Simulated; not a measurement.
**A convergence test on Bi3O4Cl (C2/c): k mesh of the density**

Aim: see how gap, energy and time of Bi3O4Cl (C2/c) follow the k mesh of the density.

Calculated with an electronic-structure code; DFT, LDA, plane waves, PAW.

## (1) The structure

Symmetry: C2/c, No. 15, monoclinic system. The conventional cell has a = 19.281 Å, b = 5.648 Å, c = 5.695 Å, α = 90.00°, β = 105.65°, γ = 90.00°. Nearest to Bi lie 4 O at 2.19 to 2.37 Å. Nearest to Bi lie 3 O at 2.10 to 2.13 Å and 1 Cl at 3.22 Å. Nearest to Cl lie 4 Bi at 3.22 to 3.31 Å. Nearest to O lie 2 Bi at 2.10 to 2.13 Å. Nearest to O lie 3 Bi at 2.10 to 2.37 Å. Farther neighbours and most contacts between anions are not listed.

The cell and positions come from the Crystallography Open Database and are kept as given unless a step says otherwise. Spin-orbit coupling is left out unless a step names it. The default PAW set here is soft_2. Its files were made with PBE.

## (2) k mesh of the density: 2×2×2

File input.yaml:

```yaml
crystal:
  lattice:
    - [9.6406818171, -2.8238, 0.0]
    - [9.6406818171, 2.8238, 0.0]
    - [-1.5365156966, 0.0, 5.484222887]
  atoms:
    - { symbol: Bi, position: [0.2925, 0.7075, 0.75] }
    - { symbol: Bi, position: [0.7075, 0.2925, 0.25] }
    - { symbol: Bi, position: [0.93879, 0.35443, 0.9332] }
    - { symbol: Bi, position: [0.64557, 0.06121, 0.5668] }
    - { symbol: Bi, position: [0.06121, 0.64557, 0.0668] }
    - { symbol: Bi, position: [0.35443, 0.93879, 0.4332] }
    - { symbol: Cl, position: [0.0, 0.5, 0.5] }
    - { symbol: Cl, position: [0.5, 0.0, 0.0] }
    - { symbol: O, position: [0.055, 0.1312, 0.6074] }
    - { symbol: O, position: [0.8688, 0.945, 0.8926] }
    - { symbol: O, position: [0.945, 0.8688, 0.3926] }
    - { symbol: O, position: [0.1312, 0.055, 0.1074] }
    - { symbol: O, position: [0.4988, 0.6314, 0.4794] }
    - { symbol: O, position: [0.3686, 0.5012, 0.0206] }
    - { symbol: O, position: [0.5012, 0.3686, 0.5206] }
    - { symbol: O, position: [0.6314, 0.4988, 0.9794] }
kpoints:
  mp_grid: { grid: [2, 2, 2] }
  band_path:
    path:
      - [0.0, 0.0, 0.0]
      - [-0.27313186, 0.27313186, 0.0]
      - [-0.72686814, -0.27313186, 0.0]
      - [-0.5, -0.5, 0.0]
      - [-0.5, -0.5, 0.5]
      - [-0.74799509, -0.25200491, 0.5]
      - [-0.25200491, 0.25200491, 0.5]
      - [0.0, 0.0, 0.5]
      - [-0.5, 0.0, 0.0]
    npoints: 1
hamiltonian:
  xc: lda
scf:
  occupations: { method: fixed }
  n_extra_bands: 9
output:
  eigenvalues: true
  forces: true
  stress: true
  write_density: true
  write_potential: true
  elf: true
  volumetric_format: npy
```

The run is started by

```console
dft run input.yaml --threads 3 --pin off --max-ram 92160MiB --backend cuda --events-out ev --progress --plain --runs-dir out --devices 1 --max-vram 13GiB
```

Numbers of over 12 decimals in the logs are rounded to 6 here.

What it wrote:

```text
scf.n_extra_bands = 9 over 76 filled bands (N_el = 152.0): the run solves 85 bands
GPUs: using 1 of 1 available (devices: 1).
Engine: dft, x86_64-unknown-linux-gnu
Pseudopotentials: kind: paw
Pseudopotential: Bi, paw, valence charge 15, recommended cutoff 420 eV (normal), Bi.paw
Pseudopotential: Cl, paw, valence charge 7, recommended cutoff 420 eV (normal), Cl.paw
Pseudopotential: O, paw, valence charge 6, recommended cutoff 420 eV (normal), O.paw
Functional definition: SPW92
  exchange = slater_x
  correlation = pw_c
device memory: the entry about to start is reckoned to put 6.2 GiB on a device that reports 49.2 GiB free (of which the cap on the GPU budget leaves the run 13.0 GiB)
GPU FFT provider: cuFFT
GPU libraries: cuBLAS 13.8.2, cuFFT 12.4.0, cuSOLVER 12.3.4
Crystal: 16 atoms, lattice volume = 298.598 Å³
Basis set: ecut = 420 eV, 5857 PW (Γ)
Bands: 85, of which v1, the nominal top of the filled ones, is band 76 counted from 1 (75 counted from 0)
Symmetry: 4 space group operations
Space group: C2/c (ITA 15), of the structure as read, at distance tolerance 6.7e-5 Å
k-points: 6 of 8
Non-local potential: Bi, projectors of the file, l = 0: 2, l = 1: 2, l = 2: 2, l = 3: 2
Non-local potential: Cl, projectors of the file, l = 0: 2, l = 1: 2, l = 2: 2
Non-local potential: O, projectors of the file, l = 0: 2, l = 1: 2, l = 2: 1
PAW form: soft (Blöchl's): semilocal exchange-correlation on the pseudo side does not see the compensation charge
PAW frozen core: Bi, regenerated for the run's functional, and the local potential with it (the file was generated under x = pbe(κ = 0.804, μ = 0.219515), c = pbe(β = 0.066725))
PAW frozen core: Cl, regenerated for the run's functional, and the local potential with it (the file was generated under x = pbe(κ = 0.804, μ = 0.219515), c = pbe(β = 0.066725))
PAW frozen core: O, regenerated for the run's functional, and the local potential with it (the file was generated under x = pbe(κ = 0.804, μ = 0.219515), c = pbe(β = 0.066725))
PAW one-centre angular grid: Bi, 590 points (default); XC on 64 Gauss nodes
PAW one-centre angular grid: Cl, 110 points (default); XC on 64 Gauss nodes
PAW one-centre angular grid: O, 110 points (default); XC on 64 Gauss nodes
Initial density: superposition of atomic densities (neutral atoms: chi_scale 0, normalization atom), corrected by the library's trained network
Initial wavefunctions: pseudopotential atomic-orbital guess
GPU buffer pool allocated for 207360 grid points (all kernels)
GPU transforms: local potential and band sums: pruned to the plane-wave sphere, on 72×72×40
Functional: x = slater, c = lda
SCF iter   1: F=—  HF=-79044.925379 eV  |F-HF|=—  |Δ(HF+E_count)|=         —  Δρ=1.41e-2  dr2=6.07e-1  ethr=1.77e-3  ⟨swp⟩=5.0  Hψ=1745  notcnv=0  defer=38
preconditioner: auto → Resta (q_TF=auto, 2.438 Å⁻¹)  ε∞=3.6  [insulator: Δε(μ)=2.323 eV  Ē_g=16.369 eV  n_scr=62 (ndim 8)  ℏωp=26.5 eV  f_vac=0.034  ε∞_Penn≈3.6]
SCF iter   2: F=—  HF=-79044.813162 eV  |F-HF|=—  |Δ(HF+E_count)|=   1.12e-1  Δρ=6.48e-3  dr2=1.06e-1  ethr=3.99e-4  ⟨swp⟩=2.2  Hψ=880  notcnv=0  defer=42
SCF iter   3: F=—  HF=-79044.792602 eV  |F-HF|=—  |Δ(HF+E_count)|=   2.06e-2  Δρ=1.97e-3  dr2=8.97e-3  ethr=6.95e-5  ⟨swp⟩=2.0  Hψ=685  notcnv=0  defer=42
SCF iter   4: F=—  HF=-79044.790146 eV  |F-HF|=—  |Δ(HF+E_count)|=   2.46e-3  Δρ=4.98e-4  dr2=6.98e-4  ethr=5.90e-6  ⟨swp⟩=2.2  Hψ=747  notcnv=0  defer=42
SCF iter   5: F=—  HF=-79044.790062 eV  |F-HF|=—  |Δ(HF+E_count)|=   8.45e-5  Δρ=3.50e-4  dr2=3.68e-4  ethr=4.59e-7  ⟨swp⟩=2.0  Hψ=766  notcnv=0  defer=33
SCF iter   6: F=—  HF=-79044.790095 eV  |F-HF|=—  |Δ(HF+E_count)|=   3.35e-5  Δρ=7.11e-5  dr2=1.37e-5  ethr=2.42e-7  ⟨swp⟩=2.0  Hψ=672  notcnv=0  defer=18
SCF iter   7: F=—  HF=-79044.790569 eV  |F-HF|=—  |Δ(HF+E_count)|=   4.74e-4  Δρ=1.69e-5  dr2=1.02e-6  ethr=9.01e-9  ⟨swp⟩=2.0  Hψ=726  notcnv=0  defer=18
SCF iter   8: F=-79044.790570 eV  HF=-79044.790570 eV  |F-HF|=9.33e-9  |Δ(HF+E_count)|=   3.79e-7  Δρ=2.94e-6  dr2=3.23e-8  ethr=6.58e-11  ⟨swp⟩=16.7  Hψ=5061  notcnv=0
SCF 1 converged in 8 iterations: F = -79044.790570 eV  dr2 = 3.23e-8
[...]
device memory: the entry about to start is reckoned to put 4.0 GiB on a device that reports 49.2 GiB free (of which the cap on the GPU budget leaves the run 13.0 GiB)
NSCF: frozen V_eff on 9 k-points
SCF converged after 8 iterations
Free energy (F): -79044.790570 eV
Harris-Foulkes:  -79044.790570 eV  (|F-HF|=9.33e-9)
Internal energy: -79044.790570 eV  (E = F + TS)
E sigma→0 (E₀):  -79044.790570 eV
Fermi energy:    7.396618 eV
--- Per-component energies (eV) ---
  E_band       = -741.993625
  E_kinetic    = 3523.944546
  E_local      = -14007.208721  (includes V_loc(G=0)·N_el)
  E_nonlocal   = 3870.203942
  E_hartree    = 4879.864468
  E_xc         = -1694.070438
  E_vxc        = -1855.167734  (∫ρ·V_xc dr)
  E_paw        = -64548.355305  (= ΣΔE_a)
  E_vpaw       = -2033.519978  (= ΣTr[D̂ρ^β])
  E_aug_tail   = 0.016297  (compensation charges beyond the density's cutoff)
  E_ewald      = -11070.312406
  E_core_change = 1.127046  (= ΣΔE_core)
  E_smearing   = -0.000000  (= −TS)
  E_closure    = 0.000000  (closes the sum)
  Σ components = -79044.790570   (vs F -79044.790570, Δ=0.00e0)
--- Forces (eV/Å), atoms counted from 1 ---
  atom   1  Bi     0.00000000     0.09184932     0.00000000
  atom   2  Bi    -0.00000000    -0.09184932    -0.00000000
  atom   3  Bi    -0.11717660    -0.08704715     0.08494872
  atom   4  Bi     0.11717660    -0.08704715    -0.08494872
  atom   5  Bi     0.11717660     0.08704715    -0.08494872
  atom   6  Bi    -0.11717660     0.08704715     0.08494872
  atom   7  Cl     0.00000000     0.00000000     0.00000000
  atom   8  Cl    -0.00000000     0.00000000    -0.00000000
  atom   9  O     -0.01173061    -0.08246656    -0.10854605
  atom  10  O      0.01173061    -0.08246656     0.10854605
  atom  11  O      0.01173061     0.08246656     0.10854605
  atom  12  O     -0.01173061     0.08246656    -0.10854605
  atom  13  O     -0.04428341     0.14648609     0.17474485
  atom  14  O      0.04428341     0.14648609    -0.17474485
  atom  15  O      0.04428341    -0.14648609    -0.17474485
  atom  16  O     -0.04428341    -0.14648609     0.17474485
  max |Σ_I F_I| component: 3.47e-17 eV/Å
--- Stress (GPa, compression-positive) ---
       -2.433117      -0.000000       0.401133
       -0.000000      -2.176923       0.000000
        0.401133       0.000000      -2.053872
  P = ⅓ Tr σ = -2.2213 GPa (-22.213 kbar)
--- Band table (eV; the first three rows and the last of 6) ---
  k-point 0: bands = [... 72 lower, 6.6397, 6.7635, 6.8479, 7.1240, 10.1097, 10.3092, 10.5713, 10.9102, ... 5 higher]
  k-point 1: bands = [... 72 lower, 6.7285, 6.7285, 7.0773, 7.0773, 10.4594, 10.4594, 11.2242, 11.2242, ... 5 higher]
  k-point 2: bands = [... 72 lower, 6.5707, 6.6008, 6.7044, 7.3966, 10.4831, 10.9701, 11.1859, 11.2931, ... 5 higher]
  k-point 5: bands = [... 72 lower, 6.7856, 6.7856, 7.0281, 7.0281, 10.8557, 10.8557, 11.2603, 11.2603, ... 5 higher]
```

Wall time 8.3 s (1 × NVIDIA H100 80GB HBM3 (shared by 6 runs) with 3 threads of AMD EPYC 7R13 (Zen 3), shared host); peak memory 1 GiB; 6.7 s of CPU time.

In the SCF lines HF is the Harris–Foulkes energy and dr2 the Hartree energy of the density residual, in eV; the loop may stop once dr2 is under the threshold and the program's other checks hold. Hψ counts applications of the Hamiltonian.

This step gave:

```yaml
pressure: -2.221 GPa
gap: 2.480 eV
valence_top_at: k = (-0.500, 0.000, 0.000)
conduction_bottom_at: Y_2
least_direct_gap: 2.512 eV
```

The gap is indirect, with the least direct gap 0.03 eV higher.

## (3) k mesh of the density: 4×4×4 (the default)

input.yaml, the sections that differ from step 2:

```yaml
kpoints:
  mp_grid: { grid: [4, 4, 4] }
  band_path:
    path:
      - [[0.0, 0.0, 0.0], [-0.27313186, 0.27313186, 0.0]]
      - [[-0.72686814, -0.27313186, 0.0], [-0.5, -0.5, 0.0], [0.0, 0.0, 0.0], [-0.5, -0.5, 0.5], [-0.74799509, -0.25200491, 0.5]]
      - [[-0.25200491, 0.25200491, 0.5], [0.0, 0.0, 0.5], [0.0, 0.0, 0.0]]
      - [[-0.5, 0.0, 0.5], [0.0, 0.0, 0.0], [-0.5, 0.0, 0.0]]
    npoints: 10
scf:
  occupations: { method: fermi_dirac, width: 0.02 }
  n_extra_bands: 9
# crystal, hamiltonian, output: as in step 2
```

What it wrote:

```text
[...]
GPUs: using 1 of 1 available (devices: 1).
[...]
GPU FFT provider: cuFFT
GPU libraries: cuBLAS 13.8.2, cuFFT 12.4.0, cuSOLVER 12.3.4
Crystal: 16 atoms, lattice volume = 298.598 Å³
Basis set: ecut = 420 eV, 5857 PW (Γ)
Bands: 85, of which v1, the nominal top of the filled ones, is band 76 counted from 1 (75 counted from 0)
[... 1 set-up line as in the run before ...]
[...]
k-point 0: bands = [... 72 lower, 6.6346, 6.7635, 6.8433, 7.1283, 10.1107, 10.3092, 10.5710, 10.9148, ... 5 higher]
  k-point 1: bands = [... 72 lower, 6.7149, 6.7300, 6.9576, 7.1785, 10.3969, 10.6155, 10.8331, 11.0695, ... 5 higher]
  k-point 2: bands = [... 72 lower, 6.7291, 6.7291, 7.0779, 7.0779, 10.4593, 10.4593, 11.2228, 11.2228, ... 5 higher]
  k-point 23: bands = [... 72 lower, 6.7785, 6.7785, 7.0301, 7.0301, 10.8550, 10.8550, 11.2589, 11.2589, ... 5 higher]
[key lines of the parts left out:]
SCF converged after 8 iterations
Free energy (F): -79044.878331 eV
Fermi energy:    8.655952 eV
P = ⅓ Tr σ = -2.3779 GPa (-23.779 kbar)
```

Wall time 12 s (1 × NVIDIA H100 80GB HBM3 (shared by 6 runs) with 3 threads); peak memory 1.2 GiB; 19 s of CPU time.

This step gave:

```yaml
pressure: -2.378 GPa
gap: 2.476 eV
valence_top_at: V_2
conduction_bottom_at: Y_2
least_direct_gap: 2.513 eV
```

The gap is 2.476 eV, −0.004 eV from the run before at this level.

## (4) k mesh of the density: 6×6×6

input.yaml, the sections that differ from step 3:

```yaml
kpoints:
  mp_grid: { grid: [6, 6, 6] }
  band_path:
    path:
      - [0.0, 0.0, 0.0]
      - [-0.27313186, 0.27313186, 0.0]
      - [-0.72686814, -0.27313186, 0.0]
      - [-0.5, -0.5, 0.0]
      - [-0.5, -0.5, 0.5]
      - [-0.74799509, -0.25200491, 0.5]
      - [-0.25200491, 0.25200491, 0.5]
      - [0.0, 0.0, 0.5]
      - [-0.5, 0.0, 0.0]
    npoints: 1
scf:
  occupations: { method: fixed }
  n_extra_bands: 9
output:
  eigenvalues: true
  forces: true
  stress: true
# crystal, hamiltonian: as in step 3
```

What it wrote:

```text
[...]
GPUs: using 1 of 1 available (devices: 1).
[...]
GPU FFT provider: cuFFT
GPU libraries: cuBLAS 13.8.2, cuFFT 12.4.0, cuSOLVER 12.3.4
Crystal: 16 atoms, lattice volume = 298.598 Å³
Basis set: ecut = 420 eV, 5857 PW (Γ)
Bands: 85, of which v1, the nominal top of the filled ones, is band 76 counted from 1 (75 counted from 0)
[... 1 set-up line as in the run before ...]
[...]
k-point 0: bands = [... 72 lower, 6.6346, 6.7635, 6.8432, 7.1283, 10.1107, 10.3092, 10.5710, 10.9148, ... 5 higher]
  k-point 1: bands = [... 72 lower, 6.6734, 6.7289, 7.0152, 7.0956, 10.2299, 10.5596, 10.6789, 11.0760, ... 5 higher]
  k-point 2: bands = [... 72 lower, 6.7043, 6.7551, 6.9633, 7.1879, 10.4883, 10.6234, 10.8453, 11.2899, ... 5 higher]
  k-point 67: bands = [... 72 lower, 6.7784, 6.7784, 7.0301, 7.0301, 10.8550, 10.8550, 11.2589, 11.2589, ... 5 higher]
[key lines of the parts left out:]
SCF converged after 8 iterations
Free energy (F): -79044.878788 eV
Fermi energy:    7.401696 eV
P = ⅓ Tr σ = -2.3794 GPa (-23.794 kbar)
```

Run time: 17 s. Hardware: 1 × NVIDIA H100 80GB HBM3 (shared by 6 runs) with 3 threads; peak memory 1 GiB.

This step gave:

```yaml
pressure: -2.379 GPa
gap: 2.476 eV
valence_top_at: k = (-0.500, 0.000, 0.000)
conduction_bottom_at: Y_2
least_direct_gap: 2.513 eV
```

The gap is 2.476 eV, as in the run before at this level.

## (5) The series

Differences are against the last row; a negative gap means that bands overlap, and a run with a band path holds that path's time. Times are wall times on 1 × NVIDIA H100 80GB HBM3 (shared by 6 runs) with 3 threads of AMD EPYC 7R13 (Zen 3), shared host, good to a factor of about two.

```tsv
k mesh of the density	gap (eV)	direct gap (eV)	gap error (eV)	energy error (meV/atom)	irreducible k	time
2×2×2	2.480	2.512	+0.004	+5.5	6	8.3 s
4×4×4	2.476	2.513	+0.000	+0.0	24	12 s
6×6×6	2.476	2.513	+0.000	+0.0	68	17 s
```

## (6) Outcome

| Property | Result |
| --- | --- |
| 2×2×2 | 2.480 eV |
| 4×4×4 | 2.476 eV |
| 6×6×6 | 2.476 eV |

The gap holds to 0.02 eV from 2×2×2 on, the cheapest setting tried. At 2×2×2 the gap is off by +0.004 eV and the energy by +6 meV/atom. The gap is read over the mesh and added points near the edges, so meshes differ mainly through the density and, for a hybrid, the exchange operator.

[Paths, hosts, dates, memory and timing lines, banners, echoed tables and standing remarks are left out of the program output.]

[Logs are printed without paths, hosts, clocks, repeated set-up lines and the standing remarks that a program may print on its own settings, such as how far it seeks lower states.]

[Runs of the session that timed out or met a known fault of the program may be left out.]

[Cells called generated may have been cut or substituted from an entry of the Crystallography Open Database or the Materials Project.]

[Hosts, paths, dates, database ids (printed as entryN), source tags and the programs' standing remarks are cut or masked in the printed files.]
